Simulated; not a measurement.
Entries from a set of simulations; values are calculated unless marked as measured.

```
KCdF3 (Pm-3m): the cell at rest
1.0
     4.38536    0.00000    0.00000
     0.00000    4.38536    0.00000
     0.00000    0.00000    4.38536
K Cd F
1 1 3
Direct
  0.00000 0.00000 0.00000
  0.50000 0.50000 0.50000
  0.00000 0.50000 0.50000
  0.50000 0.00000 0.50000
  0.50000 0.50000 0.00000
# method: DFT PBEsol, scalar-relativistic, plane waves, PAW; PAW set soft_1
# program: unnamed code
# settings of one run: cutoff 420 eV, 8×8×8 k-mesh, fixed occupations, PAW set soft 1
# cost: 3 runs, 8.6 s in all on 4 threads of Arm Neoverse V1, shared host (the runs of this entry)
# notes: The PAW files were made for PBE and serve the other functionals too.
# space group after relaxation (within 0.01 Å): Pm-3m
# lattice constant a: 4.385 Å
# lattice constant b: 4.385 Å
# lattice constant c: 4.385 Å
# volume per atom: 16.9 Å³
# gap on the k-mesh: 2.96 eV
```

[Logs are printed without paths, hosts, clocks, repeated set-up lines and the standing remarks that a program may print on its own settings, such as how far it seeks lower states.]

[Hosts, paths, dates, database ids (printed as entryN), source tags and the programs' standing remarks are cut or masked in the printed files.]
